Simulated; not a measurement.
InP (F-43m), space group F-43m: vibrational modes at Γ.

Method: DFT PBE+D3(BJ), scalar-relativistic, plane waves, PAW; PAW set soft_1. Settings: cutoff 420 eV, 20×20×20 k-mesh, fixed occupations, PAW set soft 1. The program's warnings: field response mesh resolution. With the field response the log warns that the k mesh is coarse for the force constants too, so the frequencies may not be converged. In the phonons the program treats the change of the C6 weights of the dispersion term with coordination only in part.

The database entry behind the starting cell differs from later determinations by our own check (0.1 to 0.3 % short, probably kX units), so it need not match the best structure at ambient conditions.

Without the LO-TO term. Patterns of degenerate modes are one choice out of their space. The modes at Γ (shares of kinetic energy by element, %):

```
mode  frequency (cm⁻¹)  symmetry  In %  P %
   1               0.0  acoustic    79   21
   2               0.0  acoustic    79   21
   3               0.0  acoustic    79   21
   4             296.6        T2    21   79
   5             296.6        T2    21   79
   6             296.6        T2    21   79
```

Displacements in mode 6 (296.6 cm⁻¹), the largest set to 1:
```
In1  0.00 -0.27  0.25
P2   0.00  1.00 -0.91
```

In doubt: the program warns that the response may not be converged on this k-mesh, which bears on the force constants and all frequencies.

Q: Describe the result.

The highest mode in this list at Γ, 296.6 cm⁻¹, is mostly motion of P (79 % of the kinetic energy). 2 atoms give 6 modes, of which three are translations at zero and 3 are optical. In the optical mode the centre of mass rests, so P takes the share M(In)/(M(P) + M(In)) = 79 % of the kinetic energy.

Run time: 2.4 min on 4 threads of Arm Neoverse V2, shared host (DFPT phonons, PBE+D3(BJ), InP, 2 atoms, k-mesh 20×20×20, cutoff 420 eV).

[Logs are printed without paths, hosts, clocks, repeated set-up lines and the standing remarks that a program may print on its own settings, such as how far it seeks lower states.]

[Hosts, paths, dates, database ids (printed as entryN), source tags and the programs' standing remarks are cut or masked in the printed files.]
